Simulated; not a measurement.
**TlCl (Pm-3m): phonons and vibrational spectra**

Aim: the phonons of TlCl (Pm-3m) at a cell relaxed beforehand at this level. After the zone centre comes a 4×4×4 q mesh on a 12×12×12 k mesh.

Main program and level: unnamed code; DFT LDA, scalar-relativistic, plane waves, PAW; PAW set soft_1.

Most raw output is cut from this account.

The database entry behind the starting cell differs from later determinations by our own check (0.1 to 0.3 % short, probably kX units), so it need not match the best structure at ambient conditions.

### 1. Starting point

Symmetry: Pm-3m, No. 221, cubic system. Conventional cell: a = 3.694 Å, b = 3.694 Å, c = 3.694 Å, α = 90.00°, β = 90.00°, γ = 90.00°. Nearest to Tl lie 8 Cl at 3.20 Å. Nearest to Cl lie 8 Tl at 3.20 Å. Farther neighbours and most contacts between anions are not listed.

### 2. Modes at Γ

The cell comes from relaxations at this level that are not shown. The zone centre comes first: it holds the modes that light can see, as far as symmetry allows. The response to a homogeneous field gives the Born charges and the dielectric tensor.

The input, input.yaml:

```yaml
crystal:
  lattice:
    - [3.6939285302, 0.0, 0.0]
    - [0.0, 3.6939285302, 0.0]
    - [0.0, 0.0, 3.6939285302]
  atoms:
    - { symbol: Tl, position: [0.0, 0.0, 0.0] }
    - { symbol: Cl, position: [0.5, 0.5, 0.5] }
kpoints:
  mp_grid: { grid: [12, 12, 12] }
hamiltonian:
  xc: lda
  pseudopotentials: { kind: paw, paw: { folder: soft_1 }, xc_functional: pbe }
scf:
  occupations: { method: fixed }
output:
  eigenvalues: true
phonons:
  method: dfpt
  dielectric: true
  rigid_motions: translations
```

Launch:

```sh
> dft run input.yaml --threads 4 --pin off --max-ram 10240MiB --backend cpu --events-out ev --progress --plain --runs-dir out
```

The job ended after 17 s (4 threads of Arm Neoverse V2, shared host; peak memory 0.66 GiB).

Numbers from this step:

| Quantity | Value |
| --- | --- |
| gap on the k-mesh | 1.576 eV |
| volume per atom | 25.20 Å³ |
| sum-rule residual before enforcement | 3.19e-5 eV/Å² |
| miss of the charge sum rule | 0.001981 e |
| estimated error of the dielectric tensor | 0.02165 |
| estimated error of the Born charges | 0.01515 e |
| point group | m-3m |
| highest optical mode at the zone centre (no LO-TO term) | 64.13 cm⁻¹ |
| lowest optical zone-centre mode | 64.13 cm⁻¹ |
| mean high-frequency dielectric constant | 6.330 |
| largest Born charge (third of the trace) | 2.172 e |
| mean static dielectric constant | 43.41 |
| top of the zone-centre spectrum with the field | 167.9 cm⁻¹ |

Without the LO-TO term. Patterns of degenerate modes are one choice out of their space. Modes at Γ, with each element's share of the kinetic energy:

```
mode  frequency (cm⁻¹)  symmetry  Tl %  Cl %
   1               0.0  acoustic    85    15
   2               0.0  acoustic    85    15
   3               0.0  acoustic    85    15
   4              64.1       T1u    15    85
   5              64.1       T1u    15    85
   6              64.1       T1u    15    85
```

Displacements in mode 5 (64.1 cm⁻¹), the largest set to 1:
```
Tl1  0.00  0.04 -0.17
Cl2  0.00 -0.25  1.00
```

Optical modes at the zone centre, without and with the macroscopic field of the longitudinal modes; each column is sorted by frequency, so a row need not hold one and the same mode. Modes with and without the field, by row:

```
rank among optical modes  no field (cm⁻¹)  q along (1, 0, 0) (cm⁻¹)
                       1             64.1                      64.1
                       2             64.1                      64.1
                       3             64.1                     167.9
```

Born charge (rows field, columns displacement) (e), principal values of the symmetric part by kind of site:

```
atom  atoms with these values    low  middle   high   mean
 Tl1                        1   2.17    2.17   2.17   2.17
 Cl2                        1  -2.17   -2.17  -2.17  -2.17
```

In full for Cl2:

```
-2.17  0.00  0.00
 0.00 -2.17  0.00
 0.00  0.00 -2.17
```

High-frequency dielectric tensor:

```
6.33 0.00 0.00
0.00 6.33 0.00
0.00 0.00 6.33
```

Static dielectric tensor (ions relaxed, fixed cell):

```
43.41  0.00  0.00
 0.00 43.41  0.00
 0.00  0.00 43.41
```

Transverse modes. Infrared lines, with heights relative to the strongest:

```
position (cm⁻¹)  label  relative intensity
             64    T1u                 100
```

Before it was imposed, the acoustic sum rule was missed by 3.2e-5 eV/Å² and the charge sum rule by 0.0020 e. Small misses are needed for a sound result but don't prove that mesh and cutoff are converged. The lowest optical mode is real, 64.1 cm⁻¹.

The log warns of the k mesh: “the force constants stand on the 12×12×12 k-mesh, whose period is 12.96 times the interband length at k = (0.0000, 0.0000, -0.5000), direct gap 1.576 eV, under 14: take them and everything formed from them as unconverged”.

### 3. Response at finite wavevector

Stability and thermal properties need the whole zone. Linear response on a 4×4×4 q mesh gives force constants as far as a supercell of that size would, and the tensors from the zone-centre run are typed in so that the long-range dipole term is interpolated apart.

input.yaml, the sections that differ from step 2:

```yaml
phonons:
  method: dfpt
  qmesh: [4, 4, 4]
  temperatures: { t_max: 1000, t_step: 50 }
  qpath:
    path:
      - [[0.0, 0.0, 0.0], [0.0, 0.5, 0.0], [0.5, 0.5, 0.0], [0.0, 0.0, 0.0], [0.5, 0.5, 0.5], [0.0, 0.5, 0.0]]
      - [[0.5, 0.5, 0.5], [0.5, 0.5, 0.0]]
    npoints: 10
  non_analytic_term:
    high_frequency_dielectric_tensor: [[6.3296, 0.0, 0.0], [0.0, 6.3296, 0.0], [0.0, 0.0, 6.3296]]
    born_effective_charges:
      - { species: Tl, tensor: [[2.1722, 0.0, 0.0], [0.0, 2.1722, 0.0], [0.0, 0.0, 2.1722]] }
      - { species: Cl, tensor: [[-2.1722, 0.0, 0.0], [0.0, -2.1722, 0.0], [0.0, 0.0, -2.1722]] }
    source: "zone-centre run at this cell"
# crystal, kpoints, hamiltonian, scf, output: as in step 2
```

Run time: 3.6 min. Hardware: 4 threads; peak memory 1.6 GiB; 14 min of CPU time.

Numbers from this step:

```
sum-rule residual before enforcement                    : 1.17e-5 eV/Å²
lowest frequency on the path                            : 0 cm⁻¹
highest frequency on the path or at a solved wavevector : 176.6 cm⁻¹
mean frequency                                          : 77.9 cm⁻¹
Debye temperature (second moment)                       : 166 K
logarithmic mean frequency                              : 64.2 cm⁻¹
lowest mode on the q mesh (acoustic modes at Γ apart)   : 12.95 cm⁻¹
zero-point energy per atom                              : 14.49 meV
heat capacity at 300 K                                  : 24.57 J/(mol atoms K)
vibrational entropy at 300 K                            : 54.52 J/(mol atoms K)
```

Frequencies (cm⁻¹) solved at each irreducible wavevector; negative means imaginary. Frequencies by wavevector, by row:

```
q in reciprocal lattice units  star  mode 1  mode 2  mode 3  mode 4  mode 5  mode 6
                        0 0 0     1       0       0       0    64.1    64.1    64.1
                     0 0 0.25     6    19.1    19.1    52.9    86.9    86.9   173.8
                     0 0 -0.5     3    20.8    20.8    74.4   104.7   104.7   176.6
                  0 0.25 0.25    12    18.8    32.9    59.5    86.1    91.3   154.9
                  0 0.25 -0.5    12    17.4    38.6      59    96.2     107   144.8
                  0 -0.5 -0.5     3    12.9    42.7    42.7    86.1    98.7    98.7
               0.25 0.25 0.25     8    36.6    36.6    54.8     112     112   130.7
               0.25 0.25 -0.5    12      37    38.4    53.8    93.8     132   132.3
               0.25 -0.5 -0.5     6    36.6    47.3    47.3   126.3   127.7   127.7
               -0.5 -0.5 -0.5     1    48.2    48.2    48.2   149.1   149.1   149.1
```

Interpolated from a 4×4×4 q mesh, with the LO-TO term (at Γ the limit along the path; where Γ stands inside the path, tables give the limit on arrival). The phonon branches at the labelled points (cm⁻¹):

```
    point  branch 1  branch 2  branch 3  branch 4  branch 5  branch 6
        Γ         0         0         0        64        64       168
  halfway        19        19        53        87        87       174
        X        21        21        74       105       105       177
  halfway        17        39        59        96       107       145
        M        13        43        43        86        99        99
  halfway        19        33        60        86        91       155
        Γ         0         0         0        64        64       168
  halfway        37        37        55       112       112       131
        R        48        48        48       149       149       149
  halfway        37        38        54        94       132       132
        X        21        21        74       105       105       177
jump to R        48        48        48       149       149       149
  halfway        37        47        47       126       128       128
        M        13        43        43        86        99        99
```

Tetrahedra on a 20×20×20 mesh, mean over bins of 2 cm-1. Interpolated from a 4×4×4 q mesh. Phonon density of states against wavenumber; read off at these points:

```
wavenumber (cm⁻¹)  phonon density of states (1/cm⁻¹/cell)
              1.0                                  1.0e-5
              7.0                                  6.9e-4
             13.0                                 0.00517
             19.0                                  0.0768
             21.0                                   0.102
             25.0                                  0.0635
             31.0                                  0.0549
             37.0                                  0.0579
             43.0                                  0.0833
             49.0                                  0.0621
             55.0                                  0.0543
             59.0                                  0.0643
             61.0                                  0.0387
             67.0                                  0.0140
             73.0                                 0.00837
             79.0                                  0.0110
             85.0                                  0.0182
             93.0                                   0.105
             99.0                                  0.0508
            105.0                                  0.0474
            111.0                                  0.0352
            117.0                                  0.0269
            123.0                                  0.0251
            129.0                                  0.0332
            133.0                                  0.0439
            135.0                                  0.0356
            141.0                                  0.0261
            147.0                                  0.0203
            153.0                                  0.0135
            159.0                                  0.0143
            165.0                                  0.0168
            171.0                                  0.0146
            177.0                                  2.5e-4
```

Phonopy on the run's constants, 15x15x15 mesh, Gaussian sigma 2.0 cm-1. Interpolated from a 4×4×4 q mesh. The partial phonon density of states by wavenumber; read off at these points; values in 1/cm⁻¹/cell:

```
wavenumber (cm⁻¹)       Cl       Tl
            -10.0        0        0
             -5.0        0   9.2e-6
              0.0   2.8e-5   1.5e-4
              5.0   3.7e-5   2.8e-4
             10.0   2.5e-4  0.00250
             15.0   6.3e-4   0.0217
             20.0  0.00117   0.0774
             25.0  0.00106   0.0635
             30.0  0.00101   0.0485
             35.0  0.00129   0.0561
             40.0  0.00160   0.0654
             43.3  0.00228   0.0720
             45.0  0.00218   0.0698
             50.0  0.00171   0.0523
             55.0  0.00237   0.0517
             60.0  0.00258   0.0439
             65.0  0.00232   0.0164
             70.0  0.00338  0.00786
             75.0  0.00680  0.00194
             80.0   0.0128   9.1e-4
             85.0   0.0180  0.00103
             90.0   0.0562  0.00283
             92.8   0.0768  0.00381
             95.0   0.0667  0.00291
            100.0   0.0511  0.00191
            105.0   0.0451  0.00156
            110.0   0.0367   1.0e-3
            115.0   0.0291   4.6e-4
            120.0   0.0233   3.8e-4
            125.0   0.0298   2.9e-4
            130.0   0.0365   2.4e-4
            135.0   0.0331   1.1e-4
            140.0   0.0293   9.8e-5
            145.0   0.0194   6.0e-5
            150.0   0.0144   1.2e-4
            155.0   0.0170   2.2e-4
            160.0   0.0102   3.0e-4
            165.0   0.0201   7.9e-4
            170.0   0.0157  0.00112
            175.0  0.00641   1.9e-4
            180.0   2.6e-4   3.3e-6
            185.0        0        0
```

Second derivatives of the energy by pair, one row for each kind of neighbour of each atom listed. Each entry sums the pair over the periodic images of the supercell that the q mesh stands for, and in a polar crystal it holds the long-range dipole part too. Force constants by pair, by row:

```
atom  neighbour  distance (Å)  third of the trace (eV/Å²)  along the pair's line (eV/Å²)
 Tl1     itself             0                       1.506                              –
 Tl1         Cl         3.199                     -0.1415                        -0.2623
 Tl1         Tl         3.694                     -0.0247                        -0.5419
 Tl1         Tl         5.224                       -0.01                        -0.1724
 Tl1         Cl         6.126                      0.0062                          0.093
 Tl1         Tl         6.398                     -0.0316                        -0.1304
 Tl1         Tl         7.388                     -0.0182                        -0.1116
 Cl2     itself             0                       1.811                              –
 Cl2         Tl         3.199                     -0.1415                        -0.2623
 Cl2         Cl         3.694                     -0.0457                        -0.3186
 Cl2         Cl         5.224                      0.0115                        -0.1103
 Cl2         Tl         6.126                      0.0062                          0.093
 Cl2         Cl         6.398                     -0.0949                        -0.3051
 Cl2         Cl         7.388                     -0.0026                        -0.0941
```

Harmonic thermodynamic functions per atom, from the density of states. Interpolated from a 4×4×4 q mesh. Thermodynamic functions, by row:

```
T (K)  F_vib (meV/atom)  S (J/mol-atom/K)  C_V (J/mol-atom/K)
    0             14.49                 0                   0
   50             11.19             14.96               16.54
  100             -0.32             28.52               21.97
  200            -39.06             44.64               24.11
  300            -90.78             54.52               24.57
  400            -151.1             61.61               24.73
  500            -217.9             67.14                24.8
  600            -289.9             71.66               24.85
  700            -366.3              75.5               24.87
  800            -446.3             78.82               24.89
  900            -529.5             81.75                24.9
 1000            -615.6             84.38               24.91
```

Harmonic mean-square displacement, third of the trace. Interpolated from a 4×4×4 q mesh. Mean square displacements, by row:

```
T (K)  Tl1 U_eq (Å²)  Cl2 U_eq (Å²)
    0        0.00245         0.0045
  100        0.01247        0.00832
  300        0.03688        0.02207
  600        0.07366        0.04358
```

Symmetry leaves 10 wavevectors to solve. The lowest mode among them, the acoustic zeros apart, lies at q = (0, -0.5, -0.5) and is real, 12.9 cm⁻¹.

### 4. Finite displacements in a supercell

Finite displacements in a 2×2×2 supercell give force constants from forces alone. They are exact at the wavevectors that the supercell holds, where they check the linear-response result.

input.yaml, as its differences from that of step 3:

```diff
@@ -18,4 +18,4 @@
 phonons:
-  method: dfpt
-  qmesh: [4, 4, 4]
+  method: fd
+  supercell: [2, 2, 2]
   temperatures: { t_max: 1000, t_step: 50 }
```

Run time: 49 s. Hardware: 4 threads; peak memory 1.6 GiB.

This step gave:

* atoms in the supercell: 16
* sum-rule residual before enforcement: 5.59e-4 eV/Å²
* highest optical mode at the zone centre (no LO-TO term): 64.11 cm⁻¹
* lowest optical zone-centre mode: 64.11 cm⁻¹

Interpolated from a 2×2×2 supercell, rough between the solved points, with the LO-TO term (at Γ the limit along the path; where Γ stands inside the path, tables give the limit on arrival). The phonon branches at the labelled points (cm⁻¹):

```
    point  branch 1  branch 2  branch 3  branch 4  branch 5  branch 6
        Γ         0         0         0        64        64       168
  halfway        19        19        53        86        86       172
        X        21        21        74       105       105       177
  halfway        17        39        62        96       103       140
        M        13        43        43        86        99        99
  halfway        18        36        55        91       105       150
        Γ         0         0         0        64        64       168
  halfway        35        35        54       106       106       141
        R        48        48        48       149       149       149
  halfway        35        39        55       106       119       132
        X        21        21        74       105       105       177
jump to R        48        48        48       149       149       149
  halfway        36        47        47       122       126       126
        M        13        43        43        86        99        99
```

Tetrahedra on a 18×18×18 mesh, mean over bins of 2 cm-1. Interpolated from a 2×2×2 supercell, rough between the solved points. Phonon density of states against wavenumber; read off at these points:

wavenumber (cm⁻¹), phonon density of states (1/cm⁻¹/cell) and a bar:
```
      1.0      0.000 
      7.0      0.001 
     13.0      0.005 #
     19.0      0.081 #######################
     21.0      0.102 #############################
     25.0      0.061 ##################
     31.0      0.054 ################
     37.0      0.062 ##################
     43.0      0.089 ##########################
     49.0      0.059 #################
     55.0      0.065 ###################
     61.0      0.030 #########
     67.0      0.017 #####
     73.0      0.008 ##
     79.0      0.006 ##
     85.0      0.011 ###
     93.0      0.055 ################
     99.0      0.080 #######################
    105.0      0.104 ##############################
    111.0      0.042 ############
    117.0      0.027 ########
    123.0      0.024 #######
    129.0      0.028 ########
    135.0      0.035 ##########
    141.0      0.022 ######
    147.0      0.017 #####
    153.0      0.015 ####
    159.0      0.016 #####
    165.0      0.018 #####
    171.0      0.008 ##
    177.0      0.000
```

At Γ the two methods differ by at most 0.0 cm⁻¹.

### 5. What came out

```
space group (within 0.01 Å)                             : Pm-3m
volume per atom                                         : 25.2 Å³
gap on the k-mesh                                       : 1.58 eV
highest optical mode at the zone centre (no LO-TO term) : 64.1 cm⁻¹
top of the zone-centre spectrum with the field          : 168 cm⁻¹
lowest optical zone-centre mode                         : 64.1 cm⁻¹
mean high-frequency dielectric constant                 : 6.33
mean static dielectric constant                         : 43.4
largest Born charge (third of the trace)                : 2.17 e
lowest mode on the q mesh (acoustic modes at Γ apart)   : 12.9 cm⁻¹
highest frequency on the path or at a solved wavevector : 177 cm⁻¹
zero-point energy per atom                              : 14.5 meV
heat capacity at 300 K                                  : 24.6 J/(mol atoms K)
vibrational entropy at 300 K                            : 54.5 J/(mol atoms K)
Debye temperature (second moment)                       : 166 K
imaginary modes on the 4×4×4 q mesh                     : none
```

**Reading.** The structure is a minimum as far as tested: no mode is imaginary at the 10 irreducible wavevectors of the 4×4×4 mesh, and the softest away from the acoustic zeros lies at 13 cm⁻¹. Without the field, the optical modes at Γ form one degenerate level at 64 cm⁻¹. The highest mode in this list at Γ, 64.1 cm⁻¹, is mostly motion of Cl (85 % of the kinetic energy). With the macroscopic field of the longitudinal modes the top of the zone-centre spectrum lies at 168 cm⁻¹, against 64 cm⁻¹ without it. Lattice motion raises the mean dielectric constant from 6.330 to 43.41. The strongest infrared line is at 64 cm⁻¹. Finite displacements and linear response differ by 0.0 cm⁻¹ in the highest zone-centre mode. With the field response the log warns that the k mesh is coarse for the force constants too, so the frequencies may not be converged. Spin-orbit coupling is left out, which can matter for the heavy elements here. The PAW files were made for PBE and serve the other functionals too. These are harmonic frequencies at zero temperature: anharmonic shifts, linewidths and thermal expansion are left out.

[Logs are printed without paths, hosts, clocks, repeated set-up lines and the standing remarks that a program may print on its own settings, such as how far it seeks lower states.]

[Hosts, paths, dates, database ids (printed as entryN), source tags and the programs' standing remarks are cut or masked in the printed files.]
